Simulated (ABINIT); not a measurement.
# Beyond one shot: KBr (Fm-3m), part 4 of 4

How far does self-consistency move the gap of KBr (Fm-3m)?

ABINIT 10.8.3; LDA and many-body steps on it, plane waves. Known limits of the many-body steps: not at the basis limit; no spin-orbit coupling.

So far. Step 20 (QSGW, cycle 6): Against the cycle before, the gap moves by −0.032 eV.

### Step 23. QSGW, cycle 7

This step: QSGW on LDA, plane waves, norm-conserving pseudopotentials.

The input, run.abi:

```
acell 3*1.0 Angstrom
rprim 
  0.000000000000 3.300000000000 3.300000000000
  3.300000000000 0.000000000000 3.300000000000
  3.300000000000 3.300000000000 0.000000000000
ntypat 2
znucl 19 35
natom 2
typat 1 2
xred 
  0.000000000000 0.000000000000 0.000000000000
  0.500000000000 0.500000000000 0.500000000000
pp_dirpath "pseudos"
pseudos "K.upf, Br.upf"
ecut 32
ngkpt 4 4 4
nshiftk 1
shiftk 0 0 0
kptopt 1
chksymbreak 0
istwfk *1
occopt 1
irdwfk 1
optdriver 4
nband 62
gwcalctyp 28
ecutsigx 32
symsigma 0
nkptgw 8
kptgw 
  0.0000000000 0.0000000000 0.0000000000
  0.2500000000 0.0000000000 0.0000000000
  0.5000000000 0.0000000000 0.0000000000
  0.2500000000 0.2500000000 0.0000000000
  0.5000000000 0.2500000000 0.0000000000
  -0.2500000000 0.2500000000 0.0000000000
  0.5000000000 0.5000000000 0.0000000000
  -0.2500000000 0.5000000000 0.2500000000
bdgw 
  1 15
  1 15
  1 15
  1 15
  1 15
  1 15
  1 15
  1 15
ecuteps 4
irdscr 1
ppmodel 1
irdqps 1
rhoqpmix 0.3
indata_prefix "in"
outdata_prefix "out"
tmpdata_prefix "tmp"
```

Run with:

```
$ OMP_NUM_THREADS=1 mpirun -n 4 abinit run.abi > log
```

Numbers of over 12 decimals in the logs are rounded to 6 here.

Log:

```text
.Version 10.8.3 of ABINIT. v10.8.2 released Aug 2026.

 Symmetries : space group Fm -3 m (#225); Bravais cF (face-center cubic)
[... echo of the input left out ...]
== DATASET  1 ==================================================================
-   mpi_nproc: 4, omp_nthreads: 1 (-1 if OMP is not activated)

--- !DatasetInfo
iteration_state: {dtset: 1, }
dimensions: {natom: 2, nkpt: 8, mband: 62, nsppol: 1, nspinor: 1, nspden: 1, mpw: 4279, }
cutoff_energies: {ecut:  32.0, pawecutdg:  -1.0, }
[...]
.  kptgw no:  3; Maximum DeltaE = (   1.375  -1.426) for band index:  1
[...]
.  kptgw no:  7; Maximum DeltaE = (  -1.844   0.001) for band index:  1
.  kptgw no:  8; Maximum DeltaE = (   1.287  -1.341) for band index:  1

== END DATASET(S) ==============================================================
================================================================================

 -outvars: echo values of variables after computation  --------
           etotal      0.0000000000E+00
            nband          62
             nkpt           8
          spgroup         225
 [... the other variables as echoed above ...]

 Calculation completed.
```

Elapsed: 83 s, on 4 MPI ranks of Arm Neoverse V2, shared host; peak memory 1.4 GiB; 5.6 min of CPU time.

This step gave:

| Quantity | Value |
| --- | --- |
| quasiparticle gap on the mesh | 7.835 eV |
| gap of the density functional on the mesh | 4.032 eV |
| k of the valence top | 0, 0, 0 |
| k of the conduction bottom | 0, 0, 0 |
| least direct quasiparticle gap on the computed points | 7.835 eV |

Against the cycle before, the gap moves by −0.022 eV.

### Step 24. Screening, 4×4×4 mesh, 62 bands, screening to 108.8 eV

This step: RPA screening on LDA, plane waves, norm-conserving pseudopotentials.

The input, run.abi:

```
acell 3*1.0 Angstrom
rprim 
  0.000000000000 3.300000000000 3.300000000000
  3.300000000000 0.000000000000 3.300000000000
  3.300000000000 3.300000000000 0.000000000000
ntypat 2
znucl 19 35
natom 2
typat 1 2
xred 
  0.000000000000 0.000000000000 0.000000000000
  0.500000000000 0.500000000000 0.500000000000
pp_dirpath "pseudos"
pseudos "K.upf, Br.upf"
ecut 32
ngkpt 4 4 4
nshiftk 1
shiftk 0 0 0
kptopt 1
chksymbreak 0
istwfk *1
occopt 1
irdwfk 1
optdriver 3
nband 62
ecuteps 4
inclvkb 2
awtr 1
symchi 1
gwcalctyp 28
mbpt_sciss 3.995 eV
nqptdm 1
qptdm 
  0 0 0
indata_prefix "in"
outdata_prefix "out"
tmpdata_prefix "tmp"
```

Log:

```text
.Version 10.8.3 of ABINIT. v10.8.2 released Aug 2026.

 Symmetries : space group Fm -3 m (#225); Bravais cF (face-center cubic)
[... echo of the input left out ...]
== DATASET  1 ==================================================================
-   mpi_nproc: 4, omp_nthreads: 1 (-1 if OMP is not activated)

--- !DatasetInfo
iteration_state: {dtset: 1, }
dimensions: {natom: 2, nkpt: 8, mband: 62, nsppol: 1, nspinor: 1, nspden: 1, mpw: 4279, }
cutoff_energies: {ecut:  32.0, pawecutdg:  -1.0, }
[...]
[... chi0 elements left out ...]
 For q-point:  0.000010 0.000020 0.000030
  dielectric constant =   2.0712
  dielectric constant without local fields =   2.3687

  Average fulfillment of the sum rule on Im[epsilon] for q-point    1 :     74.52  [%]
[... wings left out ...]
== END DATASET(S) ==============================================================
================================================================================

 -outvars: echo values of variables after computation  --------
           etotal      0.0000000000E+00
            nband          62
             nkpt           8
          spgroup         225
 [... the other variables as echoed above ...]

 Calculation completed.
```

The job ended after 3.4 s (4 MPI ranks; peak memory 0.65 GiB; 13 s of CPU time).

This step gave:

```
ε∞ with local fields, on this mesh, along the program's q direction : 2.071
the same without local fields                                       : 2.369
plasma frequency                                                    : 17.52 eV
plane waves in the screening matrix                                 : 169
```

This screening uses the functional's bands under a rigid shift, the mean opening of the cycle before.

### Step 25. Screening, 4×4×4 mesh, 62 bands, screening to 108.8 eV

This step: RPA screening on LDA from quasiparticle energies and orbitals, plane waves, norm-conserving pseudopotentials.

Edit run.abi of step 24 so:

```diff
@@ -29,7 +29,13 @@
 symchi 1
+irdqps 1
 gwcalctyp 28
-mbpt_sciss 3.995 eV
-nqptdm 1
+nqptdm 7
 qptdm 
-  0 0 0
+  0.2500000000 0.0000000000 0.0000000000
+  0.5000000000 0.0000000000 0.0000000000
+  0.2500000000 0.2500000000 0.0000000000
+  0.5000000000 0.2500000000 0.0000000000
+  -0.2500000000 0.2500000000 0.0000000000
+  0.5000000000 0.5000000000 0.0000000000
+  -0.2500000000 0.5000000000 0.2500000000
 indata_prefix "in"
```

The input, mrgscr.stdin:

```
2
merged
q0_SCR
out_SCR
1
```

Run with:

```
$ OMP_NUM_THREADS=1 mpirun -n 4 abinit run.abi > log; mrgscr < mrgscr.stdin
```

Log:

```text
.Version 10.8.3 of ABINIT. v10.8.2 released Aug 2026.

 Symmetries : space group Fm -3 m (#225); Bravais cF (face-center cubic)
[... echo of the input left out ...]
== DATASET  1 ==================================================================
-   mpi_nproc: 4, omp_nthreads: 1 (-1 if OMP is not activated)

--- !DatasetInfo
iteration_state: {dtset: 1, }
dimensions: {natom: 2, nkpt: 8, mband: 62, nsppol: 1, nspinor: 1, nspden: 1, mpw: 4279, }
cutoff_energies: {ecut:  32.0, pawecutdg:  -1.0, }
[...]
q-point number  1        q = ( 0.250000, 0.000000, 0.000000) [r.l.u.]
--------------------------------------------------------------------------------
[... chi0 elements left out ...]
  Average fulfillment of the sum rule on Im[epsilon] for q-point    2 :     97.02  [%]

--------------------------------------------------------------------------------
  q-point number  2        q = ( 0.500000, 0.000000, 0.000000) [r.l.u.]
--------------------------------------------------------------------------------
[... chi0 elements left out ...]
  Average fulfillment of the sum rule on Im[epsilon] for q-point    3 :     86.80  [%]

 [... 5 further q-points ...]
```

It took 8.5 s on 4 MPI ranks; peak memory 0.65 GiB; 34 s of CPU time.

Numbers from this step:

```yaml
plasma_frequency: 17.52 eV
plane_waves_in_the_screening_matrix: 169
```

This screening reads the quasiparticle levels of the cycle before.

### Step 26. QSGW, cycle 8

This step: QSGW on LDA, plane waves, norm-conserving pseudopotentials.

Edit run.abi of step 25 so:

```diff
@@ -23,12 +23,10 @@
 irdwfk 1
-optdriver 3
+optdriver 4
 nband 62
-ecuteps 4
-inclvkb 2
-awtr 1
-symchi 1
-irdqps 1
 gwcalctyp 28
-nqptdm 7
-qptdm 
+ecutsigx 32
+symsigma 0
+nkptgw 8
+kptgw 
+  0.0000000000 0.0000000000 0.0000000000
   0.2500000000 0.0000000000 0.0000000000
@@ -40,2 +38,16 @@
   -0.2500000000 0.5000000000 0.2500000000
+bdgw 
+  1 15
+  1 15
+  1 15
+  1 15
+  1 15
+  1 15
+  1 15
+  1 15
+ecuteps 4
+irdscr 1
+ppmodel 1
+irdqps 1
+rhoqpmix 0.3
 indata_prefix "in"
```

Run with:

```
$ OMP_NUM_THREADS=1 mpirun -n 4 abinit run.abi > log
```

Log:

```text
.Version 10.8.3 of ABINIT. v10.8.2 released Aug 2026.

 Symmetries : space group Fm -3 m (#225); Bravais cF (face-center cubic)
[... echo of the input left out ...]
== DATASET  1 ==================================================================
-   mpi_nproc: 4, omp_nthreads: 1 (-1 if OMP is not activated)

--- !DatasetInfo
iteration_state: {dtset: 1, }
dimensions: {natom: 2, nkpt: 8, mband: 62, nsppol: 1, nspinor: 1, nspden: 1, mpw: 4279, }
cutoff_energies: {ecut:  32.0, pawecutdg:  -1.0, }
[...]
.  kptgw no:  3; Maximum DeltaE = (  -1.029  -0.325) for band index:  1
[...]
.  kptgw no:  7; Maximum DeltaE = (   0.807  -0.918) for band index:  1
.  kptgw no:  8; Maximum DeltaE = (  -1.386  -0.384) for band index:  1

== END DATASET(S) ==============================================================
================================================================================

 -outvars: echo values of variables after computation  --------
           etotal      0.0000000000E+00
            nband          62
             nkpt           8
          spgroup         225
 [... the other variables as echoed above ...]

 Calculation completed.
```

Wall time 83 s (4 MPI ranks); peak memory 1.4 GiB; 5.5 min of CPU time.

Numbers from this step:

| Item | Value |
| --- | --- |
| quasiparticle gap on the mesh | 7.824 eV |
| gap of the density functional on the mesh | 4.032 eV |
| k of the valence top | 0, 0, 0 |
| k of the conduction bottom | 0, 0, 0 |
| least direct quasiparticle gap on the computed points | 7.824 eV |

Against the cycle before, the gap moves by −0.011 eV.

### Step 27. Side by side

Times are wall times on 4 MPI ranks of Arm Neoverse V2, shared host, good to a factor of about two. A run's time includes the screening step that it read.

| run | mesh | bands | screening cutoff (eV) | DFT gap (eV) | gap on the mesh (eV) | direct (eV) | ε∞ used | time |
| --- | --- | --- | --- | --- | --- | --- | --- | --- |
| G0W0 | 4×4×4 | 62 | 108.8 | 4.032 | 6.687 | 6.687 | 2.50 | 14 s |
| QSGW, cycle 1 | 4×4×4 | 62 | 108.8 | 4.032 | 7.218 | 7.218 | 2.50 | 95 s |
| QSGW, cycle 2 | 4×4×4 | 62 | 108.8 | 4.032 | 7.795 | 7.795 | 2.12 | 96 s |
| QSGW, cycle 3 | 4×4×4 | 62 | 108.8 | 4.032 | 7.935 | 7.935 | 2.07 | 97 s |
| QSGW, cycle 4 | 4×4×4 | 62 | 108.8 | 4.032 | 7.928 | 7.928 | 2.06 | 96 s |
| QSGW, cycle 5 | 4×4×4 | 62 | 108.8 | 4.032 | 7.889 | 7.889 | 2.07 | 97 s |
| QSGW, cycle 6 | 4×4×4 | 62 | 108.8 | 4.032 | 7.857 | 7.857 | 2.07 | 97 s |
| QSGW, cycle 7 | 4×4×4 | 62 | 108.8 | 4.032 | 7.835 | 7.835 | 2.07 | 96 s |
| QSGW, cycle 8 | 4×4×4 | 62 | 108.8 | 4.032 | 7.824 | 7.824 | 2.07 | 95 s |

### Step 28. Results

| Property | Result |
| --- | --- |
| G0W0 | 6.687 eV |
| QSGW, cycle 1 | 7.218 eV |
| QSGW, cycle 2 | 7.795 eV |
| QSGW, cycle 3 | 7.935 eV |
| QSGW, cycle 4 | 7.928 eV |
| QSGW, cycle 5 | 7.889 eV |
| QSGW, cycle 6 | 7.857 eV |
| QSGW, cycle 7 | 7.835 eV |
| QSGW, cycle 8 | 7.824 eV |
| known limits | not at the basis limit; no spin-orbit coupling |

What this shows: Only the bands that the input lists are updated; the others, empty or deep, keep the functional's energies or take a rigid shift. QSGW ends at 7.82 eV, +1.14 eV from G0W0, after 8 cycles that took 13 min beside the first screening; the last moved the gap by 0.011 eV. Bands and cutoff are finite, so the gap is not at the basis limit. The miss can reach some tenths of an eV and take either sign; the mesh is an error of its own. In the updated screening the q = 0 part is built from Kohn-Sham bands under a rigid shift, the other q from the quasiparticle levels. The many-body steps are scalar-relativistic: spin-orbit coupling is not in them.

[Paths, hosts, dates, memory and timing lines, banners, echoed tables and standing remarks are left out of the program output.]

[Logs are printed without paths, hosts, clocks, repeated set-up lines and the standing remarks that a program may print on its own settings, such as how far it seeks lower states.]

[Runs of the session that timed out or met a known fault of the program may be left out.]

[Hosts, paths, dates, database ids (printed as entryN), source tags and the programs' standing remarks are cut or masked in the printed files.]

[G0W0 gaps are taken among the corrected bands and points alone; a level outside them can change the order at an edge.]

[Where the unnamed code stands beside ABINIT at settings called matched, ABINIT's density can come from a denser mesh and the files from another edition; pairs whose starting gaps differed by over 0.03 eV were left out, so agreement reads better than it is.]
